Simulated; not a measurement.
# BeTe: what the settings do to the optical spectrum

Aim: to see which settings the spectrum of BeTe depends on, and what each costs. The cell comes from an older database entry, whose edges can differ from later determinations, mostly by under a per cent.

Main program and level: unnamed code; DFT, PBE, plane-wave PAW, default files, scalar-relativistic, independent-particle optical response without local fields.

The database entry behind the starting cell differs from later determinations by our own check (an axis about 1.5 % short against later determinations), so it need not match the best structure at ambient conditions.

In doubt: masses and optical values from hybrid runs of this build are listed as unsure, which bears on optical spectra.

### Step 1. The starting structure

The structure is cubic, space group F-43m (No. 216). The conventional cell has a = 5.540 Å, b = 5.540 Å, c = 5.540 Å, α = 90.00°, β = 90.00°, γ = 90.00°. Te has 4 Be at 2.40 Å nearest. Be has 4 Te at 2.40 Å nearest. Farther neighbours and most contacts between anions are not listed.

Coordinates:

```cif
data_structure
_symmetry_space_group_name_H-M 'F-43m'
_symmetry_Int_Tables_number 216
_cell_length_a 5.5400
_cell_length_b 5.5400
_cell_length_c 5.5400
_cell_angle_alpha 90.000
_cell_angle_beta 90.000
_cell_angle_gamma 90.000
_cell_volume 170.03
loop_
_atom_site_label
_atom_site_type_symbol
_atom_site_symmetry_multiplicity
_atom_site_Wyckoff_symbol
_atom_site_fract_x
_atom_site_fract_y
_atom_site_fract_z
_atom_site_occupancy
Te1 Te 4 c 0.25000 0.25000 0.25000 1
Be1 Be 4 a 0.00000 0.00000 0.00000 1
```

### Step 2. Spectrum

The spectrum is a sum over vertical transitions between filled and empty bands at the fixed density, so many empty bands are needed.

Contents of input.yaml:

```yaml
crystal:
  lattice:
    - [0.0, 2.77, 2.77]
    - [2.77, 0.0, 2.77]
    - [2.77, 2.77, 0.0]
  atoms:
    - { symbol: Te, position: [0.75, 0.75, 0.75] }
    - { symbol: Be, position: [0.0, 0.0, 0.0] }
kpoints:
  mp_grid: { grid: [7, 7, 7] }
scf:
  occupations: { method: fixed }
hamiltonian:
  xc: pbe
  pseudopotentials: { kind: paw }
output:
  optics:
    e_range: [0, 20]
    de: 0.05
    sigma: 0.15
    nscf_kmesh: { grid: [8, 8, 8] }
    bands: { spectra_wanted_up_to: 20 }
```

The run is started by

```console
> dft run input.yaml --threads 4 --pin off --max-ram 8192MiB --backend cpu --events-out ev --progress --plain --runs-dir out
```

Numbers of over 12 decimals in the logs are rounded to 6 here.

The program printed:

```text
[...]
Crystal: 2 atoms, lattice volume = 42.508 Å³
Basis set: ecut = 420 eV, 869 PW (Γ)
Bands: 13, of which v1, the nominal top of the filled ones, is band 9 counted from 1 (8 counted from 0)
[...]
Space group: F-43m (ITA 216), of the structure as read, at distance tolerance 3.5e-5 Å
k-points: 20 of 343 (time reversal used)
[...]
preconditioner: auto → none  [insulator: Δε(μ)=1.926 eV  Ē_g=10.560 eV  n_scr=14 (ndim 8)  ℏωp=16.1 eV  f_vac=0.007  ε∞_Penn≈3.3]
[...]
SCF 1 converged in 10 iterations: F = -7073.406465 eV  dr2 = 1.56e-15
[...]
SCF converged after 10 iterations
Free energy (F): -7073.406465 eV
[...]
Fermi energy:    8.093812 eV
[...]
(head of the table of spectra)
# eps_inf(xx yy zz) = 8.079729 8.079729 8.079729
# eps_inf_bands = all
# eps_inf_summed_bands(xx yy zz) = 8.035383 8.035383 8.035383
# eps_inf_completed(xx yy zz) = 8.079729 8.079729 8.079729
# k_sum = mesh_cells
# eps2_relative_error = 0.0027
# eps_inf_relative_error = 0.0037
# f_sum_n_eff(xx yy zz) = 13.232794 13.232794 13.232794 of n_electrons = 18.000000
# f_sum_n_eff_momentum_only(xx yy zz) = 7.908096 7.908096 7.908096
# n_bands = 30
# n_bands_set_by = photon_energy
# valid_up_to_ev = 28.018097
# evaluated_top_ev = 67.300000
# all_electron_strengths = true
# band_completion = completed
# lanczos_steps = 8
# wanted_up_to_ev = 20.000000
# change_inside_cells = 0.0025 (estimated)
```

Wall time 3.4 s (4 threads of AMD EPYC 9R14 (Zen 4), shared host); peak memory 0.61 GiB.

Numbers from this step:

```
electronic dielectric constant ε∞, mean over x, y and z (by symmetry where fewer were run)                                                          : 8.080
absorption onset, first axis (α over 10⁴ cm⁻¹, or the direct gap if that lies higher)                                                               : 3.585 eV
main peak of Im epsilon, first axis                                                                                                                 : 5.117 eV
photocurrent from vertical transitions in a film 500 nm thick on a perfect mirror (two passes), AM1.5G, no front reflection, all carriers collected : 0.3149 mA/cm²
least direct gap on the mesh                                                                                                                        : 3.585 eV
bands summed                                                                                                                                        : 30
spectra valid up to                                                                                                                                 : 28.02 eV
program's estimate of the k-sum error in Im epsilon                                                                                                 : 0.27 %
electrons in the f-sum                                                                                                                              : 13.23
```

Table of Im ε, any direction by photon energy; read off at these points:

| photon energy (eV) | Im ε, any direction |
| --- | --- |
| 3.00 | 0 |
| 3.50 | 0.384 |
| 4.00 | 6.81 |
| 4.50 | 14.5 |
| 5.00 | 31.0 |
| 5.10 | 36.2 |
| 5.50 | 17.7 |
| 6.00 | 13.5 |
| 6.50 | 9.20 |
| 7.00 | 6.25 |
| 7.50 | 4.65 |
| 8.00 | 3.44 |
| 8.50 | 2.53 |
| 9.00 | 2.43 |
| 9.50 | 1.93 |
| 10.00 | 1.62 |
| 10.50 | 1.44 |
| 11.00 | 1.20 |
| 11.50 | 1.01 |
| 12.00 | 0.910 |
| 12.50 | 0.747 |
| 13.00 | 0.698 |
| 13.50 | 0.619 |
| 14.00 | 0.555 |
| 14.50 | 0.529 |
| 15.00 | 0.496 |
| 15.50 | 0.422 |
| 16.00 | 0.372 |
| 16.50 | 0.302 |
| 17.00 | 0.264 |
| 17.50 | 0.209 |
| 18.00 | 0.162 |
| 18.50 | 0.171 |
| 19.00 | 0.140 |
| 19.50 | 0.163 |
| 20.00 | 0.175 |

The Im ε, any direction has its highest peak at 5.1 eV. 

### Step 3. Base functional on a coarse mesh, 7×7×7

To tell the functional's effect from that of the sum over k, the base functional is repeated as a sum at the points of a coarse mesh.

input.yaml, the sections that differ from step 2:

```yaml
kpoints:
  mp_grid: { grid: [5, 5, 5] }
scf:
  occupations: { method: fixed }
  n_extra_bands: 12
output:
  optics:
    e_range: [0, 12]
    de: 0.05
    sigma: 0.2
    nscf_kmesh: { grid: [7, 7, 7] }
    kdotp_interpolation: "off"
    bands: scf
# crystal, hamiltonian: as in step 2
```

The program printed:

```text
[...]
Crystal: 2 atoms, lattice volume = 42.508 Å³
Basis set: ecut = 420 eV, 869 PW (Γ)
Bands: 21, of which v1, the nominal top of the filled ones, is band 9 counted from 1 (8 counted from 0)
[...]
k-points: 10 of 125 (time reversal used)
[...]
SCF 1 converged in 8 iterations: F = -7073.385075 eV  dr2 = 4.48e-12
[...]
SCF converged after 8 iterations
Free energy (F): -7073.385075 eV
[...]
Fermi energy:    8.100488 eV
[...]
(head of the table of spectra)
# eps_inf(xx yy zz) = 8.276491 8.276491 8.276491
# eps_inf_bands = summed_by_request
# eps_inf_summed_bands(xx yy zz) = 8.276491 8.276491 8.276491
# k_sum = mesh_points (output.optics.kdotp_interpolation: off)
# eps_inf_relative_error = 0.0607
# f_sum_n_eff(xx yy zz) = 9.780452 9.780452 9.780452 of n_electrons = 18.000000
# f_sum_n_eff_momentum_only(xx yy zz) = 7.386673 7.386673 7.386673
# n_bands = 21
# valid_up_to_ev = 18.232905
# evaluated_top_ev = 60.750000
# all_electron_strengths = true
```

The job ended after 1.1 s (4 threads; peak memory 0.37 GiB).

Read-outs, printed or worked out from the files:

```
electronic dielectric constant ε∞, mean over x, y and z (by symmetry where fewer were run) : 8.276
least direct gap on the mesh                                                               : 3.582 eV
bands summed                                                                               : 21
spectra valid up to                                                                        : 18.23 eV
electrons in the f-sum                                                                     : 9.780
```

The sum runs over mesh points 0.28 Å⁻¹ apart with no interpolation, so peaks are partly noise of the mesh and static values carry its error.

The runs together. Im ε against photon energy; read off at these points:

| photon energy (eV) | base run | base functional on a coarse mesh, 7×7×7 |
| --- | --- | --- |
| 3.00 | 0 | 4.0e-4 |
| 3.50 | 0.384 | 1.67 |
| 4.00 | 6.81 | 9.37 |
| 4.50 | 14.5 | 20.1 |
| 5.00 | 31.0 | 40.2 |
| 5.10 | 36.2 | 38.9 |
| 5.50 | 17.7 | 8.63 |
| 6.00 | 13.5 | 6.74 |
| 6.50 | 9.20 | 8.52 |
| 6.90 | 6.71 | 18.0 |
| 7.00 | 6.25 | 16.1 |
| 7.50 | 4.65 | 7.40 |
| 8.00 | 3.44 | 2.24 |
| 8.50 | 2.53 | 1.16 |
| 9.00 | 2.43 | 1.03 |
| 9.50 | 1.93 | 1.87 |
| 10.00 | 1.62 | 1.82 |
| 10.50 | 1.44 | 1.30 |
| 11.00 | 1.20 | 2.02 |
| 11.50 | 1.01 | 0.751 |
| 12.00 | 0.910 | 1.19 |
| 12.50 | 0.747 | - |
| 13.00 | 0.698 | - |
| 13.50 | 0.619 | - |
| 14.00 | 0.555 | - |
| 14.50 | 0.529 | - |
| 15.00 | 0.496 | - |
| 15.50 | 0.422 | - |
| 16.00 | 0.372 | - |
| 16.50 | 0.302 | - |
| 17.00 | 0.264 | - |
| 17.50 | 0.209 | - |
| 18.00 | 0.162 | - |
| 18.50 | 0.171 | - |
| 19.00 | 0.140 | - |
| 19.50 | 0.163 | - |
| 20.00 | 0.175 | - |

ε∞ goes from 8.08 to 8.28 and the least direct gap hardly moves (3.585 to 3.582 eV), in 32 % of the base run's time. The lines are 0.2 eV wide here and 0.15 eV there, which moves peaks by itself. This run lacks the estimate for the higher bands; the summed bands alone gave 8.04 in the other.

### Step 4. Hybrid HSE06

A hybrid functional mixes in exact exchange, which opens the gap towards quasiparticle values at a higher cost.

This step: DFT, HSE06, plane-wave PAW, default files, scalar-relativistic, independent-particle optical response without local fields.

input.yaml: that of step 3 with these lines changed.

```diff
@@ -14,3 +14,3 @@
 hamiltonian:
-  xc: pbe
+  xc: hse06
   pseudopotentials: { kind: paw }
@@ -22,3 +22,2 @@
     nscf_kmesh: { grid: [7, 7, 7] }
-    kdotp_interpolation: "off"
     bands: scf
```

The program printed:

```text
[...]
Crystal: 2 atoms, lattice volume = 42.508 Å³
Basis set: ecut = 420 eV, 869 PW (Γ)
Bands: 21, of which v1, the nominal top of the filled ones, is band 9 counted from 1 (8 counted from 0)
[...]
k-points: 10 of 125 (time reversal used)
[...]
SCF 4 converged in 2 iterations: F = -7078.145275 eV  dr2 = 6.97e-12
[...]
Free energy (F): -7078.145275 eV
[...]
Fermi energy:    7.647275 eV
[...]
(head of the table of spectra)
# eps_inf(xx yy zz) = 6.765194 6.765194 6.765194
# eps_inf_bands = summed_by_request
# eps_inf_summed_bands(xx yy zz) = 6.765194 6.765194 6.765194
# k_sum = mesh_points (a hybrid's exchange is known at the k-points alone)
# f_sum_n_eff(xx yy zz) = 10.774911 10.774911 10.774911 of n_electrons = 18.000000
# f_sum_n_eff_momentum_only(xx yy zz) = 6.543345 6.543345 6.543345
# n_bands = 21
# valid_up_to_ev = 10.569298
# loss_band_truncation_warned_of = loss_summed_bands_xx loss_summed_bands_yy loss_summed_bands_zz
# evaluated_top_ev = 64.950000
# all_electron_strengths = true
```

Elapsed: 2.2 min, on 4 threads; peak memory 0.99 GiB; 8.2 min of CPU time.

Numbers from this step:

| Property | Result |
| --- | --- |
| electronic dielectric constant ε∞, mean over x, y and z (by symmetry where fewer were run) | 6.765 |
| least direct gap on the mesh | 4.427 eV |
| spectra valid up to | 10.57 eV |
| electrons in the f-sum | 10.77 |

The sum runs over mesh points 0.28 Å⁻¹ apart with no interpolation, so peaks are partly noise of the mesh and static values carry its error.

The runs together. Table of Im ε by photon energy; read off at these points:

| photon energy (eV) | yardstick | hybrid HSE06 |
| --- | --- | --- |
| 3.00 | 4.0e-4 | 0 |
| 3.50 | 1.67 | 0 |
| 4.00 | 9.37 | 0.0169 |
| 4.50 | 20.1 | 2.04 |
| 5.00 | 40.2 | 6.89 |
| 5.50 | 8.63 | 17.0 |
| 6.00 | 6.74 | 36.5 |
| 6.50 | 8.52 | 6.73 |
| 6.90 | 18.0 | 6.60 |
| 7.00 | 16.1 | 5.69 |
| 7.50 | 7.40 | 8.07 |
| 8.00 | 2.24 | 17.6 |
| 8.50 | 1.16 | 7.91 |
| 9.00 | 1.03 | 2.30 |
| 9.50 | 1.87 | 0.996 |
| 10.00 | 1.82 | 1.28 |
| 10.50 | 1.30 | 1.90 |
| 11.00 | 2.02 | - |
| 11.50 | 0.751 | - |
| 12.00 | 1.19 | - |

Against “base functional on a coarse mesh, 7×7×7”: ε∞ goes from 8.28 to 6.77 and the least direct gap goes from 3.58 to 4.43 eV, at 124 times that run's time.

### Step 5. Functional LDA

Another local or semilocal functional on the same cell shows how much of the result is the choice of functional.

This step: DFT, LDA, plane-wave PAW, default files, scalar-relativistic, independent-particle optical response without local fields.

Contents of input.yaml:

```yaml
crystal:
  lattice:
    - [0.0, 2.77, 2.77]
    - [2.77, 0.0, 2.77]
    - [2.77, 2.77, 0.0]
  atoms:
    - { symbol: Te, position: [0.75, 0.75, 0.75] }
    - { symbol: Be, position: [0.0, 0.0, 0.0] }
kpoints:
  mp_grid: { grid: [7, 7, 7] }
scf:
  occupations: { method: fixed }
hamiltonian:
  xc: lda
  pseudopotentials: { kind: paw }
output:
  optics:
    e_range: [0, 20]
    de: 0.05
    sigma: 0.15
    nscf_kmesh: { grid: [8, 8, 8] }
    bands: { spectra_wanted_up_to: 20 }
```

The program printed:

```text
[...]
Crystal: 2 atoms, lattice volume = 42.508 Å³
Basis set: ecut = 420 eV, 869 PW (Γ)
Bands: 13, of which v1, the nominal top of the filled ones, is band 9 counted from 1 (8 counted from 0)
[...]
k-points: 20 of 343 (time reversal used)
[...]
SCF 1 converged in 7 iterations: F = -6916.149354 eV  dr2 = 5.28e-13
[...]
SCF converged after 7 iterations
Free energy (F): -6916.149354 eV
[...]
Fermi energy:    7.823661 eV
[...]
(head of the table of spectra)
# eps_inf(xx yy zz) = 8.180597 8.180597 8.180597
# eps_inf_bands = all
# eps_inf_summed_bands(xx yy zz) = 8.136073 8.136073 8.136073
# eps_inf_completed(xx yy zz) = 8.180597 8.180597 8.180597
# k_sum = mesh_cells
# eps2_relative_error = 0.0026
# eps_inf_relative_error = 0.0037
# f_sum_n_eff(xx yy zz) = 13.276798 13.276798 13.276798 of n_electrons = 18.000000
# f_sum_n_eff_momentum_only(xx yy zz) = 7.908691 7.908691 7.908691
# n_bands = 30
# n_bands_set_by = photon_energy
# valid_up_to_ev = 27.835163
# evaluated_top_ev = 67.100000
# all_electron_strengths = true
# band_completion = completed
# lanczos_steps = 8
# wanted_up_to_ev = 20.000000
# change_inside_cells = 0.0024 (estimated)
```

It took 3.4 s on 4 threads; peak memory 0.6 GiB.

Numbers from this step:

| Property | Result |
| --- | --- |
| electronic dielectric constant ε∞, mean over x, y and z (by symmetry where fewer were run) | 8.181 |
| absorption onset, first axis (α over 10⁴ cm⁻¹, or the direct gap if that lies higher) | 3.579 eV |
| main peak of Im epsilon, first axis | 5.070 eV |
| photocurrent from vertical transitions in a film 500 nm thick on a perfect mirror (two passes), AM1.5G, no front reflection, all carriers collected | 0.3237 mA/cm² |
| least direct gap on the mesh | 3.579 eV |
| bands summed | 30 |
| spectra valid up to | 27.84 eV |
| program's estimate of the k-sum error in Im epsilon | 0.26 % |
| electrons in the f-sum | 13.28 |

The runs together. Table of Im ε by photon energy; read off at these points:

| photon energy (eV) | base run | functional LDA |
| --- | --- | --- |
| 3.00 | 0 | 0 |
| 3.50 | 0.384 | 0.518 |
| 4.00 | 6.81 | 7.52 |
| 4.50 | 14.5 | 15.7 |
| 5.00 | 31.0 | 34.2 |
| 5.10 | 36.2 | 35.8 |
| 5.50 | 17.7 | 16.8 |
| 6.00 | 13.5 | 13.2 |
| 6.50 | 9.20 | 8.90 |
| 7.00 | 6.25 | 6.15 |
| 7.50 | 4.65 | 4.57 |
| 8.00 | 3.44 | 3.34 |
| 8.50 | 2.53 | 2.47 |
| 9.00 | 2.43 | 2.34 |
| 9.50 | 1.93 | 1.87 |
| 10.00 | 1.62 | 1.59 |
| 10.50 | 1.44 | 1.41 |
| 11.00 | 1.20 | 1.18 |
| 11.50 | 1.01 | 0.995 |
| 12.00 | 0.910 | 0.909 |
| 12.50 | 0.747 | 0.751 |
| 13.00 | 0.698 | 0.706 |
| 13.50 | 0.619 | 0.626 |
| 14.00 | 0.555 | 0.551 |
| 14.50 | 0.529 | 0.532 |
| 15.00 | 0.496 | 0.493 |
| 15.50 | 0.422 | 0.407 |
| 16.00 | 0.372 | 0.367 |
| 16.50 | 0.302 | 0.297 |
| 17.00 | 0.264 | 0.276 |
| 17.50 | 0.209 | 0.182 |
| 18.00 | 0.162 | 0.176 |
| 18.50 | 0.171 | 0.167 |
| 19.00 | 0.140 | 0.142 |
| 19.50 | 0.163 | 0.164 |
| 20.00 | 0.175 | 0.181 |

ε∞ goes from 8.08 to 8.18, the least direct gap hardly moves (3.585 to 3.579 eV), the onset hardly moves (3.585 to 3.579 eV) and the main peak goes from 5.12 to 5.07 eV, at about the same cost.

(Part 1 of 2 ends here.)

[Logs are printed without paths, hosts, clocks, repeated set-up lines and the standing remarks that a program may print on its own settings, such as how far it seeks lower states.]

[Hosts, paths, dates, database ids (printed as entryN), source tags and the programs' standing remarks are cut or masked in the printed files.]
